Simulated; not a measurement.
**SrCaCl2F2 (model structure): what the settings do to the optical spectrum**

Aim: to see which settings the spectrum of SrCaCl2F2 (model structure) depends on, and what each costs. The cell was made here by substitution or stacking, whether or not such a phase is known. It was built so: 1 of the 2 Sr atoms of the cell replaced by Ca in the P4/nmm structure of SrClF.

Main program and level: unnamed code; DFT, PBE, plane-wave PAW, default files, scalar-relativistic, independent-particle optical response without local fields.

### Step 1. Starting point

It takes space group P4mm (No. 99, tetragonal). The conventional cell has a = 4.026 Å, b = 4.026 Å, c = 6.790 Å, α = 90.00°, β = 90.00°, γ = 90.00°. Nearest to Sr lie 4 F at 2.43 Å and 6 Cl at 3.00 to 3.79 Å. Nearest to Ca lie 4 F at 2.43 Å and 5 Cl at 3.00 to 3.04 Å. Cl has 1 Ca at 3.00 Å and 4 Sr at 3.04 Å nearest. Nearest to Cl lie 2 Sr at 3.00 to 3.79 Å and 4 Ca at 3.04 Å. F has 2 Sr at 2.43 Å and 2 Ca at 2.43 Å nearest. 1 of the 2 Sr atoms of the cell replaced by Ca in the P4/nmm structure of SrClF. Farther neighbours and most contacts between anions are not listed.

### Step 2. Relaxation

Spectra hang on bond lengths, so the cell is first brought to its minimum.

This step: DFT, PBE, plane-wave PAW, default files, scalar-relativistic, relaxation.

Input file input.yaml:

```yaml
crystal:
  lattice:
    - [4.02624903, 0.0, 0.0]
    - [0.0, 4.02624903, 0.0]
    - [0.0, 0.0, 6.78984903]
  atoms:
    - { symbol: Sr, position: [0.5, 0.0, 0.2015] }
    - { symbol: Ca, position: [0.0, 0.5, 0.7985] }
    - { symbol: Cl, position: [0.0, 0.5, 0.3571] }
    - { symbol: Cl, position: [0.5, 0.0, 0.6429] }
    - { symbol: F, position: [0.5, 0.5, 0.0] }
    - { symbol: F, position: [0.0, 0.0, 0.0] }
kpoints:
  mp_grid: { grid: [6, 6, 4] }
scf:
  occupations: { method: fermi_dirac, width: 0.05 }
hamiltonian:
  xc: pbe
  pseudopotentials: { kind: paw }
output:
  forces: true
  stress: true
relax:
  f_tol: 0.02
  max_steps: 50
  cell: {}
```

On the command line:

```console
$ dft run input.yaml --threads 2 --pin off --max-ram 5120MiB --backend cpu --events-out ev --progress --plain --runs-dir out
```

Numbers of over 12 decimals in the logs are rounded to 6 here.

Log:

```text
Engine: dft, aarch64-unknown-linux-gnu
Pseudopotentials: kind: paw
Pseudopotential: Sr, paw, valence charge 10, recommended cutoff 420 eV (normal), Sr.paw
Pseudopotential: Ca, paw, valence charge 10, recommended cutoff 420 eV (normal), Ca.paw
Pseudopotential: Cl, paw, valence charge 7, recommended cutoff 420 eV (normal), Cl.paw
[...]
cell:  # Å, volume = 114.3713 Å³
    - [4.044520, 0, 0]
    - [0, 4.044520, 0.0]
    - [0, 0.0, 6.991703]
  atoms:
    - { symbol: Sr, position: [0.5, 0, 0.202811] }
    - { symbol: Ca, position: [0, 0.5, 0.809286] }
    - { symbol: Cl, position: [0, 0.5, 0.359871] }
    - { symbol: Cl, position: [0.5, 0, 0.647142] }
    - { symbol: F, position: [0.5, 0.5, -0.0095545] }
    - { symbol: F, position: [0, 0.0, -0.0095545] }
[key lines of the parts left out:]
SCF converged after 5 iterations
Free energy (F): -9150.417292 eV
Fermi energy:    7.321368 eV
P = ⅓ Tr σ = -0.0055 GPa (-0.055 kbar)
```

It took 44 s on 2 threads of Arm Neoverse V1, shared host; peak memory 0.39 GiB; 86 s of CPU time.

Relaxation path:

```csv
step,energy less that of the first step (eV),largest force component (eV/Å),pressure (GPa),volume (Å³)
1,0.0000,0.5696,2.16,110.07
2,-0.0292,0.3904,-0.74,115.55
3,-0.0737,0.0998,-0.14,114.08
4,-0.0791,0.0557,-0.03,114.05
5,-0.0797,0.0466,0.04,113.87
6,-0.0797,0.0039,0.00,114.04
7*,-0.0869,0.0038,0.12,114.04
8,-0.0866,0.0076,-0.02,114.38
9,-0.0867,0.0035,-0.01,114.37
10*,-0.0871,0.0035,-0.01,114.37
```

Relaxation steps marked * repeat the geometry before them on a plane-wave basis chosen anew for their cell, so energy and pressure can jump there.

The run keeps the 8 symmetry operations that it works with, so distortions that break them were not tested.

```csv
"conventional cell, symmetrised",before,after,change
a (Å),4.026,4.045,+0.5 %
b (Å),4.026,4.045,+0.5 %
c (Å),6.790,6.992,+3.0 %
volume (Å³/atom),18.34,19.06,+3.9 %
```

The atoms that moved most (Å, as changes of fractional coordinates times the final cell):

```csv
atom,dx,dy,dz,length
Ca2,0.000,0.000,0.075,0.075
F5,0.000,0.000,-0.067,0.067
F6,0.000,0.000,-0.067,0.067
Cl4,0.000,0.000,0.030,0.030
Cl3,0.000,0.000,0.019,0.019
Sr1,0.000,0.000,0.009,0.009
```

Final coordinates:

```cif
data_structure
_symmetry_space_group_name_H-M 'P 1'
_symmetry_Int_Tables_number 1
_cell_length_a 4.0445
_cell_length_b 4.0445
_cell_length_c 6.9917
_cell_angle_alpha 90.000
_cell_angle_beta 90.000
_cell_angle_gamma 90.000
_cell_volume 114.37
loop_
_atom_site_label
_atom_site_type_symbol
_atom_site_fract_x
_atom_site_fract_y
_atom_site_fract_z
_atom_site_occupancy
Sr1 Sr 0.50000 0.00000 0.20281 1
Ca2 Ca 0.00000 0.50000 0.80929 1
Cl3 Cl 0.00000 0.50000 0.35987 1
Cl4 Cl 0.50000 0.00000 0.64714 1
F5 F 0.50000 0.50000 0.99045 1
F6 F 0.00000 0.00000 0.99045 1
```

The relaxation ends with a largest force component of 0.0035 eV/Å and a pressure of -0.01 GPa.

### Step 3. Spectrum

With the density converged, the vertical transitions are summed over the zone.

This step: DFT, PBE, plane-wave PAW, default files, scalar-relativistic, independent-particle optical response without local fields.

Input file input.yaml:

```yaml
crystal:
  lattice:
    - [4.0445204947, 0.0, 0.0]
    - [0.0, 4.0445204947, 0.0]
    - [0.0, 0.0, 6.9917026436]
  atoms:
    - { symbol: Sr, position: [0.5, 0.0, 0.2028105224] }
    - { symbol: Ca, position: [0.0, 0.5, 0.8092856245] }
    - { symbol: Cl, position: [0.0, 0.5, 0.3598707279] }
    - { symbol: Cl, position: [0.5, 0.0, 0.6471421339] }
    - { symbol: F, position: [0.5, 0.5, -0.0095545043] }
    - { symbol: F, position: [0.0, 0.0, -0.0095545043] }
kpoints:
  mp_grid: { grid: [6, 6, 3] }
scf:
  occupations: { method: fixed }
hamiltonian:
  xc: pbe
  pseudopotentials: { kind: paw }
output:
  optics:
    e_range: [0, 30]
    de: 0.05
    sigma: 0.1
    nscf_kmesh: { grid: [6, 6, 4] }
    bands: auto
```

Log:

```text
[...]
Crystal: 6 atoms, lattice volume = 114.371 Å³
Basis set: ecut = 420 eV, 2255 PW (Γ)
Bands: 30, of which v1, the nominal top of the filled ones, is band 24 counted from 1 (23 counted from 0)
[...]
k-points: 20 of 108 (time reversal used)
[...]
SCF 1 converged in 10 iterations: F = -9150.417330 eV  dr2 = 7.63e-13
[...]
SCF converged after 10 iterations
Free energy (F): -9150.417330 eV
[...]
Fermi energy:    4.364148 eV
[...]
(head of the table of spectra)
# eps_inf(xx yy zz) = 3.196014 3.196014 3.113637
# eps_inf_bands = all
# eps_inf_summed_bands(xx yy zz) = 3.176672 3.176672 3.094215
# eps_inf_completed(xx yy zz) = 3.196014 3.196014 3.113637
# k_sum = mesh_cells
# eps2_relative_error = 0.0004
# eps_inf_relative_error = 0.0038
# f_sum_n_eff(xx yy zz) = 35.027779 35.027779 35.028638 of n_electrons = 48.000000
# f_sum_n_eff_momentum_only(xx yy zz) = 38.560839 38.560839 38.516684
# n_bands = 113
# n_bands_set_by = photon_energy
# valid_up_to_ev = 42.104736
# evaluated_top_ev = 83.500000
# all_electron_strengths = true
# band_completion = completed
# lanczos_steps = 6
# wanted_up_to_ev = 31.281742
# change_inside_cells = 0.0003 (estimated)
```

The job ended after 2.7 min (2 threads; peak memory 1.4 GiB; 5.4 min of CPU time).

This step gave:

```
electronic dielectric constant ε∞, mean over x, y and z (by symmetry where fewer were run) : 3.169
absorption onset, first axis (α over 10⁴ cm⁻¹, or the direct gap if that lies higher)      : 5.925 eV
main peak of Im epsilon, first axis                                                        : 7.155 eV
least direct gap on the mesh                                                               : 5.748 eV
bands summed                                                                               : 113
spectra valid up to                                                                        : 42.10 eV
program's estimate of the k-sum error in Im epsilon                                        : 0.04 %
electrons in the f-sum                                                                     : 35.03
```

The Im ε has structure finer than the step of the table below, so its rows give means over 1 eV, whole bins alone (the curve runs from 0 to 30 eV). Peaks (eV: height): E ∥ x or y 7.2: 6.10, 8.0: 5.30, 9.4: 4.59, 12.9: 2.96, 22.4: 2.62, 26.4: 2.50; E ∥ z 7.2: 4.94, 8.1: 5.93, 9.9: 3.86, 11.8: 3.34, 12.9: 4.51, 21.9: 2.23, 26.0: 2.37.

Im ε against photon energy; means over each step:

```csv
photon energy (eV),E ∥ x or y,E ∥ z
5,0,0
6,0.250,0.181
7,3.91,2.66
8,4.52,5.06
9,4.27,3.58
10,3.44,3.15
11,2.15,2.46
12,2.23,2.48
13,2.30,2.79
14,1.50,1.95
15,1.34,1.18
16,1.18,0.945
17,0.766,0.941
18,0.580,0.579
19,0.464,0.426
20,0.571,0.410
21,1.14,0.748
22,1.80,1.69
23,1.57,1.74
24,0.962,0.986
25,0.484,0.603
26,1.51,1.85
27,1.74,1.55
28,0.523,0.515
29,0.365,0.363
```

### Step 4. Functional RPBE

The cell stays as it is, so only the potential changes with the functional.

This step: DFT, RPBE, plane-wave PAW, default files, scalar-relativistic, independent-particle optical response without local fields.

Edit input.yaml of step 3 so:

```diff
@@ -17,3 +17,3 @@
 hamiltonian:
-  xc: pbe
+  xc: rpbe
   pseudopotentials: { kind: paw }
```

Log:

```text
[...]
Crystal: 6 atoms, lattice volume = 114.371 Å³
Basis set: ecut = 420 eV, 2255 PW (Γ)
Bands: 30, of which v1, the nominal top of the filled ones, is band 24 counted from 1 (23 counted from 0)
[...]
k-points: 20 of 108 (time reversal used)
[...]
SCF 1 converged in 10 iterations: F = -9172.850558 eV  dr2 = 3.47e-12
[...]
SCF converged after 10 iterations
Free energy (F): -9172.850558 eV
[...]
Fermi energy:    4.496916 eV
[...]
(head of the table of spectra)
# eps_inf(xx yy zz) = 3.116946 3.116946 3.038807
# eps_inf_bands = all
# eps_inf_summed_bands(xx yy zz) = 3.097653 3.097653 3.019430
# eps_inf_completed(xx yy zz) = 3.116946 3.116946 3.038807
# k_sum = mesh_cells
# eps2_relative_error = 0.0004
# eps_inf_relative_error = 0.0038
# f_sum_n_eff(xx yy zz) = 35.072960 35.072960 35.073568 of n_electrons = 48.000000
# f_sum_n_eff_momentum_only(xx yy zz) = 38.500998 38.500998 38.457260
# n_bands = 113
# n_bands_set_by = photon_energy
# valid_up_to_ev = 42.299350
# evaluated_top_ev = 83.850000
# all_electron_strengths = true
# band_completion = completed
# lanczos_steps = 6
# wanted_up_to_ev = 31.281742
# change_inside_cells = 0.0003 (estimated)
```

Elapsed: 2.7 min, on 2 threads; peak memory 1.4 GiB.

Read-outs, printed or worked out from the files:

* electronic dielectric constant ε∞, mean over x, y and z (by symmetry where fewer were run): 3.091
* absorption onset, first axis (α over 10⁴ cm⁻¹, or the direct gap if that lies higher): 6.187 eV
* main peak of Im epsilon, first axis: 7.300 eV
* least direct gap on the mesh: 5.923 eV
* spectra valid up to: 42.30 eV
* electrons in the f-sum: 35.07

The Im ε, E ∥ x or y has structure finer than the step of the table below, so its rows give means over 1 eV, whole bins alone (the curve runs from 0 to 30 eV). Peaks (eV: height): base run 7.2: 6.10, 8.0: 5.30, 9.4: 4.59, 12.9: 2.96, 22.4: 2.62, 26.4: 2.50; functional RPBE 7.3: 5.98, 8.1: 4.74, 8.9: 4.73, 9.4: 4.46, 13.1: 3.00, 22.5: 2.61, 26.5: 2.64.

The runs together, line E ∥ x or y. Table of Im ε, E ∥ x or y by photon energy; means over each step:

```csv
photon energy (eV),base run,functional RPBE
5,0,0
6,0.250,0.0947
7,3.91,3.21
8,4.52,4.32
9,4.27,4.26
10,3.44,3.57
11,2.15,2.14
12,2.23,2.18
13,2.30,2.43
14,1.50,1.60
15,1.34,1.37
16,1.18,1.17
17,0.766,0.782
18,0.580,0.601
19,0.464,0.442
20,0.571,0.509
21,1.14,0.989
22,1.80,1.66
23,1.57,1.77
24,0.962,1.10
25,0.484,0.457
26,1.51,1.17
27,1.74,2.05
28,0.523,0.565
29,0.365,0.393
```

ε∞ goes from 3.17 to 3.09, the least direct gap goes from 5.75 to 5.92 eV, the onset goes from 5.92 to 6.19 eV and the main peak goes from 7.16 to 7.30 eV, at about the same cost.

### Step 5. Strain, x +1.0 %

Deforming the cell changes overlaps and with them gaps and oscillator strengths.

This step: DFT, PBE, plane-wave PAW, default files, scalar-relativistic, independent-particle optical response without local fields.

Edit input.yaml of step 4 so:

```diff
@@ -2,3 +2,3 @@
   lattice:
-    - [4.0445204947, 0.0, 0.0]
+    - [4.0849656997, 0.0, 0.0]
     - [0.0, 4.0445204947, 0.0]
@@ -17,3 +17,3 @@
 hamiltonian:
-  xc: rpbe
+  xc: pbe
   pseudopotentials: { kind: paw }
```

Log:

```text
[...]
Crystal: 6 atoms, lattice volume = 115.515 Å³
Basis set: ecut = 420 eV, 2271 PW (Γ)
Bands: 30, of which v1, the nominal top of the filled ones, is band 24 counted from 1 (23 counted from 0)
[...]
k-points: 32 of 108 (time reversal used)
[...]
SCF 1 converged in 10 iterations: F = -9150.413999 eV  dr2 = 7.64e-12
[...]
SCF converged after 10 iterations
Free energy (F): -9150.413999 eV
[...]
Fermi energy:    4.282767 eV
[...]
(head of the table of spectra)
# eps_inf(xx yy zz) = 3.185396 3.179201 3.102386
# eps_inf_bands = all
# eps_inf_summed_bands(xx yy zz) = 3.165961 3.159830 3.082896
# eps_inf_completed(xx yy zz) = 3.185396 3.179201 3.102386
# k_sum = mesh_cells
# eps2_relative_error = 0.0004
# eps_inf_relative_error = 0.0038
# f_sum_n_eff(xx yy zz) = 34.973521 34.985621 34.977464 of n_electrons = 48.000000
# f_sum_n_eff_momentum_only(xx yy zz) = 38.534073 38.535169 38.488391
# n_bands = 113
# n_bands_set_by = photon_energy
# valid_up_to_ev = 41.836695
# evaluated_top_ev = 83.300000
# all_electron_strengths = true
# band_completion = completed
# lanczos_steps = 6
# wanted_up_to_ev = 31.127477
# change_inside_cells = 0.0004 (estimated)
```

Run time: 4.7 min. Hardware: 2 threads; peak memory 1.8 GiB; 9.4 min of CPU time.

This step gave:

```
electronic dielectric constant ε∞, mean over x, y and z (by symmetry where fewer were run) : 3.156
absorption onset, first axis (α over 10⁴ cm⁻¹, or the direct gap if that lies higher)      : 5.885 eV
main peak of Im epsilon, first axis                                                        : 7.100 eV
least direct gap on the mesh                                                               : 5.735 eV
spectra valid up to                                                                        : 41.84 eV
electrons in the f-sum                                                                     : 34.97
```

The atoms keep their fractional positions in the strained cell; they aren't relaxed.

The Im ε, E ∥ z has structure finer than the step of the table below, so its rows give means over 1 eV, whole bins alone (the curve runs from 0 to 30 eV). Peaks (eV: height): base run 7.2: 4.94, 8.1: 5.93, 9.9: 3.86, 11.8: 3.34, 12.9: 4.51, 21.9: 2.23, 26.0: 2.37; strain, x +1.0 % 7.2: 4.82, 8.0: 5.81, 9.8: 3.81, 11.7: 3.18, 12.9: 4.44, 21.9: 2.18, 26.1: 2.36.

The runs together, line E ∥ z. Im ε, E ∥ z against photon energy; means over each step:

```csv
photon energy (eV),base run,"strain, x +1.0 %"
5,0,0
6,0.181,0.213
7,2.66,2.76
8,5.06,5.01
9,3.58,3.50
10,3.15,3.18
11,2.46,2.35
12,2.48,2.41
13,2.79,2.80
14,1.95,1.92
15,1.18,1.12
16,0.945,0.943
17,0.941,0.955
18,0.579,0.552
19,0.426,0.426
20,0.410,0.394
21,0.748,0.768
22,1.69,1.67
23,1.74,1.75
24,0.986,0.971
25,0.603,0.585
26,1.85,1.82
27,1.55,1.56
28,0.515,0.501
29,0.363,0.357
```

ε∞ goes from 3.17 to 3.16, the least direct gap goes from 5.75 to 5.74 eV, the onset goes from 5.92 to 5.88 eV and the main peak goes from 7.16 to 7.10 eV, at 1.8 times the base run's time.

### Step 6. Scissors of 2 eV

The gap is opened by hand; the transitions move up and the static response falls.

Edit input.yaml of step 5 so:

```diff
@@ -2,3 +2,3 @@
   lattice:
-    - [4.0849656997, 0.0, 0.0]
+    - [4.0445204947, 0.0, 0.0]
     - [0.0, 4.0445204947, 0.0]
@@ -24,2 +24,3 @@
     sigma: 0.1
+    scissors: 2.0
     nscf_kmesh: { grid: [6, 6, 4] }
```

Log:

```text
[...]
Crystal: 6 atoms, lattice volume = 114.371 Å³
Basis set: ecut = 420 eV, 2255 PW (Γ)
Bands: 30, of which v1, the nominal top of the filled ones, is band 24 counted from 1 (23 counted from 0)
[...]
k-points: 20 of 108 (time reversal used)
[...]
SCF 1 converged in 10 iterations: F = -9150.417330 eV  dr2 = 7.63e-13
[...]
SCF converged after 10 iterations
Free energy (F): -9150.417330 eV
[...]
Fermi energy:    4.364148 eV
[...]
(head of the table of spectra)
# eps_inf(xx yy zz) = 2.845877 2.845877 2.784299
# eps_inf_bands = all
# eps_inf_summed_bands(xx yy zz) = 2.826145 2.826145 2.764446
# eps_inf_completed(xx yy zz) = 2.845877 2.845877 2.784299
# k_sum = mesh_cells
# eps2_relative_error = 0.0004
# eps_inf_relative_error = 0.0037
# f_sum_n_eff(xx yy zz) = 34.844213 34.844213 34.829239 of n_electrons = 48.000000
# f_sum_n_eff_momentum_only(xx yy zz) = 38.445782 38.445782 38.389796
# n_bands = 110
# n_bands_set_by = photon_energy
# valid_up_to_ev = 43.755425
# evaluated_top_ev = 84.850000
# all_electron_strengths = true
# band_completion = completed
# lanczos_steps = 7
# wanted_up_to_ev = 33.200000
# change_inside_cells = 0.0002 (estimated)
```

Elapsed: 2.6 min, on 2 threads; peak memory 1.4 GiB; 5.2 min of CPU time.

Read-outs, printed or worked out from the files:

* electronic dielectric constant ε∞, mean over x, y and z (by symmetry where fewer were run): 2.825
* absorption onset, first axis (α over 10⁴ cm⁻¹, or the direct gap if that lies higher): 7.906 eV
* main peak of Im epsilon, first axis: 9.155 eV
* least direct gap on the mesh: 7.748 eV
* bands summed: 110
* spectra valid up to: 43.76 eV
* electrons in the f-sum: 34.84

(Continued in part 2 of 2.)

[Logs are printed without paths, hosts, clocks, repeated set-up lines and the standing remarks that a program may print on its own settings, such as how far it seeks lower states.]

[Hosts, paths, dates, database ids (printed as entryN), source tags and the programs' standing remarks are cut or masked in the printed files.]
